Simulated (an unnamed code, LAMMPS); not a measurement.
**Amorphous poly(p-phenylene) (as short chains C38H30) at 300 K (204 atoms): cost and accuracy of settings**

One fixed geometry of amorphous poly(p-phenylene) (as short chains C38H30) at 300 K (204 atoms) is solved on a ladder of settings. A setting counts as converged where the r.m.s. difference of forces stays under 1 % of the r.m.s. force.

Method: Kohn-Sham DFT, PBE+D3(BJ), PAW (set soft_2), plane waves, in the unnamed code.

This is a report of a sequence of runs, with most program output left out.

## Step 1: Starting point

The cell holds 204 atoms: 114 C and 90 H. Its edges and angles: a = 12.860 Å, b = 12.860 Å, c = 12.860 Å, α = 90.0°, β = 90.0°, γ = 90.0°. 3 poly(p-phenylene) chains of 6 units with methyl end groups placed at random, at 1.14 g/cm³; overlaps pushed apart, then 20 ps at 800 K with MMFF94 bonds, angles, torsions, charges and radii (Halgren, J. Comput. Chem. 17, 490 (1996)) in harmonic and 12-6 forms. Snapshot after 30 ps at 300 K and fixed volume.

What the set-up can't give: The network of contacts between molecules at the start is that of the classical potential that made the cell, and needn't be the one that DFT or experiment would give. The density was typed from a rule of thumb and may lie off the real one at this temperature. Only the Γ point is sampled, in a cell whose shortest periodic width is 13 Å.

## Step 2: The classical run that made the cell

A classical potential makes the cell.

This step: classical MD, MMFF94 bonds, angles, torsions, charges and radii (Halgren, J. Comput. Chem. 17, 490 (1996)) in harmonic and 12-6 forms; charges of ions scaled by 0.8 (LAMMPS 22 Jul 2025 - Update 4).

in.lmp reads:

```
# amorphous poly(p-phenylene)
units real
atom_style full
boundary p p p
bond_style harmonic
angle_style harmonic
dihedral_style opls
improper_style harmonic
special_bonds lj 0 0 0.5 coul 0 0 0.75
read_data data.lmp
neigh_modify delay 0 every 1 check yes one 4000
comm_modify cutoff 12.0
timestep 0.5
thermo_style custom step time temp pe press density
thermo_modify norm yes
# push overlapping molecules apart
pair_style soft 2.6
pair_coeff * * 0.0
variable a equal ramp(1,60)
fix ad all adapt 1 pair soft a * * v_a
velocity all create 800 64418 mom yes dist gaussian
fix lim all nve/limit 0.03
fix lan all langevin 800 800 50 64419 zero yes
thermo 1000
run 3000 post no
unfix ad
pair_style lj/cut/coul/long 9.0
pair_modify mix arithmetic tail yes
pair_coeff 1 1 0.0678 3.3680   # C
pair_coeff 2 2 0.0678 3.5860   # C
pair_coeff 3 3 0.0216 2.5400   # H
kspace_style pppm 1.0e-4
thermo 100
minimize 1e-5 1e-3 300 3000
# [... 15 lines left out ...]
compute msd all msd com yes
thermo 7500
fix md all nvt temp 300 300 100
run 30000 post no
print "== T300: mean square displacement over the hold $(c_msd[4]:%.2f) A^2"
unfix md
uncompute msd
write_dump all custom T300.dump id type xs ys zs modify sort id
```

Started as:

```sh
$ lmp -in in.lmp -log none -nocite
```

The input also reads data.lmp (atoms, bonds and types; not printed here).

## Step 3: Plane-wave single point

The first run fixes the reference, at a cutoff of 420 eV.

input.yaml reads:

```yaml
crystal:
  lattice:
    - [12.85967, 0.0, 0.0]
    - [0.0, 12.85967, 0.0]
    - [0.0, 0.0, 12.85967]
  atoms:
    - { symbol: C, position: [0.47175, 0.57763, 0.26326] }
    - { symbol: C, position: [0.49167, 0.46834, 0.23674] }
    - { symbol: C, position: [0.4936, 0.4414, 0.13658] }
    - { symbol: C, position: [0.53244, 0.34418, 0.10552] }
    - { symbol: C, position: [0.55446, 0.2662, 0.1778] }
    - { symbol: C, position: [0.5498, 0.30018, 0.28165] }
    - { symbol: C, position: [0.52654, 0.40274, 0.30787] }
    - { symbol: C, position: [0.57193, 0.16093, 0.14031] }
    - { symbol: C, position: [0.6723, 0.12368, 0.12139] }
    - { symbol: C, position: [0.68317, 0.02207, 0.08877] }
    - { symbol: C, position: [0.59995, 0.9492, 0.08226] }
    - { symbol: C, position: [0.50101, 0.98963, 0.10139] }
    - { symbol: C, position: [0.49168, 0.09231, 0.13689] }
    - { symbol: C, position: [0.62028, 0.84032, 0.0567] }
    - { symbol: C, position: [0.70806, 0.79751, 0.10093] }
    - { symbol: C, position: [0.72693, 0.69239, 0.07373] }
    - { symbol: C, position: [0.65232, 0.63289, 0.0236] }
    - { symbol: C, position: [0.5665, 0.67848, 0.98669] }
    - { symbol: C, position: [0.54229, 0.78315, 0.00637] }
    - { symbol: C, position: [0.68464, 0.52903, 0.98518] }
    - { symbol: C, position: [0.75502, 0.46646, 0.03807] }
    - { symbol: C, position: [0.78011, 0.36363, 0.0038] }
    - { symbol: C, position: [0.73392, 0.32223, 0.91372] }
    - { symbol: C, position: [0.66938, 0.38679, 0.86342] }
    - { symbol: C, position: [0.64378, 0.48701, 0.89409] }
    - { symbol: C, position: [0.7593, 0.21588, 0.88635] }
    - { symbol: C, position: [0.68595, 0.1499, 0.83505] }
    - { symbol: C, position: [0.71547, 0.04985, 0.81638] }
    - { symbol: C, position: [0.8182, 0.01357, 0.84185] }
    - { symbol: C, position: [0.88457, 0.08105, 0.89374] }
    - { symbol: C, position: [0.8588, 0.17993, 0.91179] }
    - { symbol: C, position: [0.84717, 0.90223, 0.82628] }
    [... 166 atom lines left out ...]
    - { symbol: H, position: [0.08787, 0.59418, 0.60484] }
    - { symbol: H, position: [0.00912, 0.83746, 0.38639] }
    - { symbol: H, position: [0.20837, 0.8558, 0.35724] }
    - { symbol: H, position: [0.8886, 0.6287, 0.52528] }
    - { symbol: H, position: [0.9114, 0.73454, 0.59716] }
    - { symbol: H, position: [0.87169, 0.74833, 0.46692] }
kpoints:
  mp_grid: { grid: [1, 1, 1] }
hamiltonian:
  xc: pbe
  dispersion: d3bj
scf:
  occupations: { method: fixed }
output:
  forces: true
  stress: true
  populations: true
  dos:
    method: { smearing: { sigma: 0.15 } }
    de: 0.1
    projected: { site_lists: { C: [C], H: [H] } }
  eigenvalues: true
  write_density: true
  write_potential: true
  volumetric_format: npy
```

Started as:

```sh
$ dft run input.yaml --threads 8 --pin off --max-ram 15872MiB --backend cpu --events-out ev --progress --plain --runs-dir out
```

Run time: 14 s. Hardware: 8 threads of Intel Xeon Platinum 8488C (Sapphire Rapids), shared host; peak memory 3 GiB; 95 s of CPU time.

The program notes that the exchange-correlation potential is rough where the density is thin.

The run gave:

* free energy: -30044.1255 eV
* free energy per atom: -147.2751 eV/atom
* SCF cycles: 9
* pressure: 4.421 GPa
* r.m.s. force component: 1.011 eV/Å
* longest force: 4.627 eV/Å
* Fermi energy: 0.6473 eV
* gap (highest filled to lowest empty level): 2.739 eV
* spilling of the projection: 0.01178

The r.m.s. force component of 1.0 eV/Å and the pressure of 4.4 GPa set the scale for the differences below.

## Step 4: Norm-conserving potentials (1116 eV)

The potentials are swapped, which tests an error that a higher cutoff doesn't remove. Both sets freeze the same number of core electrons. Besides, the cutoff goes from 420 to 1116 eV.

This step: Kohn-Sham DFT, PBE+D3(BJ), norm-conserving pseudopotentials, plane waves (unnamed code).

input.yaml, the sections that differ from step 3:

```yaml
hamiltonian:
  xc: pbe
  dispersion: d3bj
  pseudopotentials: { kind: nc }
output:
  forces: true
  stress: true
  populations: true
  dos:
    method: { smearing: { sigma: 0.1 } }
    de: 0.1
    projected: { site_lists: { C: [C], H: [H] } }
  eigenvalues: true
# crystal, kpoints, scf: as in step 3
```

It took 50 s on 8 threads; peak memory 9.9 GiB.

Forces differ from the reference by 8.4 meV/Å r.m.s., 0.83 % of their size; the pressure by -0.067 GPa. It took 50 s and 12 cycles; the reference's time can't be set against it, since the two runs asked for unlike analyses.

## Step 5: Support functions medium

With localised support functions most steps grow linearly with size, though the diagonalisation grows faster unless the density matrix is cut; this run measures error and cost at this size.

This step: Kohn-Sham DFT, PBE+D3(BJ), PAW (set soft_2), localised support functions (medium) (unnamed code).

Edit input.yaml of step 4 so:

```diff
@@ -12,5 +12,6 @@
   dispersion: d3bj
-  pseudopotentials: { kind: nc }
 scf:
   occupations: { method: fixed }
+  eigensolver: { kind: { support_functions: { accuracy: medium } } }
+  max_iter: 150
 output:
```

It took 53 s on 8 threads; peak memory 3 GiB; 6.6 min of CPU time.

The program notes that the band table was not solved further than the SCF left it and it switched symmetry off.

Keys that differ from the reference: support_functions.accuracy = "medium" and scf.max_iter = 150.

Forces differ from the reference by 4.4 meV/Å r.m.s., 0.43 % of their size, within a tolerance of 1 %; the energy by -3.4 meV/atom and the pressure by -0.026 GPa. It took 53 s and 12 cycles; the reference's time can't be set against it, since the two runs asked for unlike analyses.

## Step 6: Functional LDA (no dispersion)

LDA has no gradient correction and tends to overbind. Besides, the dispersion term is dropped.

This step: Kohn-Sham DFT, LDA, PAW (set soft_2), plane waves (unnamed code).

input.yaml, the sections that differ from step 5:

```yaml
hamiltonian:
  xc: lda
scf:
  occupations: { method: fixed }
output:
  forces: true
  stress: true
  populations: true
  dos:
    method: { smearing: { sigma: 0.08 } }
    de: 0.1
    projected: { site_lists: { C: [C], H: [H] } }
  eigenvalues: true
# crystal, kpoints: as in step 5
```

Elapsed: 13 s, on 8 threads; peak memory 2.8 GiB; 86 s of CPU time.

Keys that differ from the reference: hamiltonian.dispersion removed and hamiltonian.xc = "lda".

Forces differ from the reference by 246 meV/Å r.m.s., 24 % of their size; the pressure by -2.3 GPa and the gap by -0.047 eV.

## Step 7: Functional HSE06+D3(BJ)

HSE06 mixes in a quarter of exact exchange at short range, which counters self-interaction, at a higher cost. Besides, the parameters of the dispersion term change with the functional.

This step: Kohn-Sham DFT, HSE06+D3(BJ), PAW (set soft_2), plane waves (unnamed code).

Edit input.yaml of step 6 so:

```diff
@@ -10,3 +10,4 @@
 hamiltonian:
-  xc: lda
+  xc: hse06
+  dispersion: d3bj
 scf:
```

The job ended after 3.5 min (8 threads; peak memory 8.1 GiB; 25 min of CPU time).

The program notes that the exchange threshold is loose for the stress and the SCF threshold is loose for the stress.

Forces differ from the reference by 147 meV/Å r.m.s., 15 % of their size; the pressure by -2.6 GPa and the gap by +0.79 eV. It took 3.5 min and 18 cycles; the reference's time can't be set against it, since the two runs asked for unlike analyses.

Read from the output:

```
free energy                                      : -30045.9740 eV
free energy per atom                             : -147.2842 eV/atom
SCF cycles                                       : 18
pressure                                         : 1.819 GPa
r.m.s. force component                           : 1.027 eV/Å
longest force                                    : 4.744 eV/Å
Fermi energy                                     : 0.2019 eV
gap (highest filled to lowest empty level) : 3.534 eV
spilling of the projection                       : 0.01207
```

Length of the force by element and coordination:

| element | coordination | atoms | mean length of the force (eV/Å) | spread | least | most |
| --- | --- | --- | --- | --- | --- | --- |
| C | all | 114 | 1.97 | 0.925 | 0.091 | 4.74 |
| C | 3 | 108 | 2.00 | 0.936 | 0.091 | 4.74 |
| C | 4 | 6 | 1.57 | 0.572 | 1.14 | 2.81 |
| H | all | 90 | 0.926 | 0.546 | 0.119 | 2.57 |

Löwdin charges by element and coordination (they lack the spilled electrons, 0.032 e an atom on average):

| element | coordination | atoms | mean charge (e) | spread | least | most |
| --- | --- | --- | --- | --- | --- | --- |
| C | all | 114 | -0.0942 | 0.117 | -0.475 | 0.079 |
| C | 3 | 108 | -0.0743 | 0.0821 | -0.165 | 0.079 |
| C | 4 | 6 | -0.453 | 0.0165 | -0.475 | -0.424 |
| H | all | 90 | 0.193 | 0.0103 | 0.167 | 0.224 |

States in the cell by windows of 1 eV, zero at the Fermi level; the larger projections on atomic orbitals stand beside the total:

| from (eV) | to (eV) | total | C p | H s | C s |
| --- | --- | --- | --- | --- | --- |
| -18 | -17 | 6.1 | 1.6 | 0.3 | 4.0 |
| -17 | -16 | 16.3 | 4.9 | 1.0 | 10.2 |
| -16 | -15 | 34.2 | 9.4 | 3.8 | 20.5 |
| -15 | -14 | 20.2 | 6.4 | 2.1 | 11.4 |
| -14 | -13 | 12.0 | 4.3 | 1.7 | 5.7 |
| -13 | -12 | 7.9 | 4.2 | 0.8 | 2.8 |
| -12 | -11 | 29.6 | 16.2 | 3.8 | 9.0 |
| -11 | -10 | 34.0 | 19.3 | 4.9 | 9.1 |
| -10 | -9 | 12.7 | 9.2 | 2.5 | 0.7 |
| -9 | -8 | 12.1 | 8.6 | 2.1 | 1.2 |
| -8 | -7 | 41.3 | 31.6 | 5.7 | 3.3 |
| -7 | -6 | 61.7 | 43.7 | 13.3 | 3.8 |
| -6 | -5 | 53.2 | 41.6 | 10.1 | 1.0 |
| -5 | -4 | 50.3 | 41.8 | 7.6 | 0.5 |
| -4 | -3 | 51.2 | 40.8 | 9.8 | 0.4 |
| -3 | -2 | 9.4 | 9.0 | 0.3 | 0.1 |
| -2 | -1 | 44.4 | 43.6 | 0.5 | 0.2 |
| -1 | 0 | 17.7 | 17.2 | 0.3 | 0.1 |
| 0 | 1 | 0.6 | 0.6 | 0.0 | 0.0 |
| 1 | 3 | 0.0 | 0.0 | 0.0 | 0.0 |
| 3 | 4 | 6.0 | 5.6 | 0.1 | 0.1 |
| 4 | 5 | 40.1 | 34.8 | 1.2 | 0.6 |

The curve was stored every 0.10 eV, coarse against its broadening of 0.08 eV, so these counts are rough.

With fixed occupations the program's Fermi level is the highest filled level; weight inside the gap is the broadening of levels at its edges.

Between -20 and -18 eV lie 31 more states.

The levels nearest the highest filled one (over half full), pooled over k-points and spins:

| level less the highest filled one (eV) | occupation |
| --- | --- |
| -0.709 | 2 |
| -0.432 | 2 |
| -0.328 | 2 |
| -0.246 | 2 |
| -0.08 | 2 |
| 0 | 2 |
| 3.53 | 0 |
| 3.57 | 0 |
| 4.03 | 0 |
| 4.05 | 0 |
| 4.13 | 0 |
| 4.14 | 0 |

## Step 8: Support functions low

The cell is solved in localised support functions.

This step: Kohn-Sham DFT, PBE+D3(BJ), PAW (set soft_2), localised support functions (low) (unnamed code).

Edit input.yaml of step 7 so:

```diff
@@ -10,3 +10,3 @@
 hamiltonian:
-  xc: hse06
+  xc: pbe
   dispersion: d3bj
@@ -14,2 +14,4 @@
   occupations: { method: fixed }
+  eigensolver: { kind: { support_functions: { accuracy: low } } }
+  max_iter: 150
 output:
```

It took 52 s on 8 threads; peak memory 3 GiB; 6.4 min of CPU time.

Keys that differ from the reference: support_functions.accuracy = "low" and scf.max_iter = 150.

Forces differ from the reference by 4.4 meV/Å r.m.s., 0.43 % of their size, within a tolerance of 1 %; the energy by -3.4 meV/atom and the pressure by -0.026 GPa. It took 52 s and 11 cycles; the reference's time can't be set against it, since the two runs asked for unlike analyses.

## Step 9: Cutoff 500 eV

The basis is enlarged, to see how much basis error the reference still holds. It goes from 420 to 500 eV.

This step: Kohn-Sham DFT, PBE+D3(BJ), PAW (set soft_2), plane waves (unnamed code).

input.yaml, the sections that differ from step 8:

```yaml
scf:
  occupations: { method: fixed }
output:
  forces: true
  stress: true
  populations: intrinsic
  dos:
    method: { smearing: { sigma: 0.15 } }
    de: 0.1
    projected: { site_lists: { C: [C], H: [H] } }
  eigenvalues: true
basis:
  ecutwfc: "500 eV"
# crystal, kpoints, hamiltonian: as in step 8
```

It took 14 s on 8 threads; peak memory 3.7 GiB.

Forces differ from the reference by 3.5 meV/Å r.m.s., 0.35 % of their size, within a tolerance of 1 %; the energy by -2.3 meV/atom.

## Step 10: Another setting: basis.xc_grid = 3 and scf.mixing.preconditioner = "resta"

Changed here: basis.xc_grid = 3 and scf.mixing.preconditioner = "resta".

input.yaml, the sections that differ from step 9:

```yaml
scf:
  occupations: { method: fixed }
  mixing: { preconditioner: resta }
output:
  forces: true
  stress: true
  populations: true
  dos:
    method: { smearing: { sigma: 0.1 } }
    de: 0.1
    projected: { site_lists: { C: [C], H: [H] } }
  eigenvalues: true
basis:
  xc_grid: 3
# crystal, kpoints, hamiltonian: as in step 9
```

Elapsed: 13 s, on 8 threads; peak memory 3.4 GiB.

Forces differ from the reference by 0.002 meV/Å r.m.s., 2.0e-4 % of their size.

## Step 11: All settings compared

Differences are against the plane-wave reference (Kohn-Sham DFT, PBE+D3(BJ), PAW (set soft_2), plane waves), whose r.m.s. force component is 1.01 eV/Å. Energies are set beside the reference only for runs with its functional, potentials and electron count. The program adds a Pulay correction for the finite basis to its stress, so pressure follows the cutoff otherwise than in a code without one. Times are for 8 threads of Intel Xeon Platinum 8488C (Sapphire Rapids), shared host. The reference's time includes grids, which some other runs skip.

| run | Δ force, r.m.s. (meV/Å) | share of r.m.s. force (%) | Δ energy (meV/atom) | Δ pressure (GPa) | Δ gap (eV) | cycles | time | host memory (GiB) |
| --- | --- | --- | --- | --- | --- | --- | --- | --- |
| reference | - | - | - | - | - | 9 | 14 s | 3.0 |
| norm-conserving potentials (1116 eV) | 8.36 | 0.827 | - | -0.0668 | -0.0016 | 12 | 50 s | 9.9 |
| support functions medium | 4.36 | 0.431 | -3.38 | -0.0261 | -2.0e-4 | 12 | 53 s | 3.0 |
| functional LDA (no dispersion) | 246 | 24.3 | - | -2.26 | -0.0466 | 10 | 13 s | 2.8 |
| functional HSE06+D3(BJ) | 147 | 14.5 | - | -2.60 | 0.794 | 18 | 3.5 min | 8.1 |
| support functions low | 4.37 | 0.432 | -3.38 | -0.0259 | 0 | 11 | 52 s | 3.0 |
| cutoff 500 eV | 3.53 | 0.350 | -2.33 | -0.0115 | -2.0e-4 | 9 | 14 s | 3.7 |
| basis.xc_grid = 3 and scf.mixing.preconditioner = "resta" | 0.002 | 2.0e-4 | -0.0033 | 0 | 0 | 9 | 13 s | 3.4 |

(Continued in part 2 of 2.)

[Logs are printed without paths, hosts, clocks, repeated set-up lines and the standing remarks that a program may print on its own settings, such as how far it seeks lower states.]

[Hosts, paths, dates, database ids (printed as entryN), source tags and the programs' standing remarks are cut or masked in the printed files.]

[The MMFF94 radii named for the starting cell were scaled by 0.96; in molecules described by MMFF94, hydrogen bound to N, O or S took a small fixed 12-6 site in their place.]
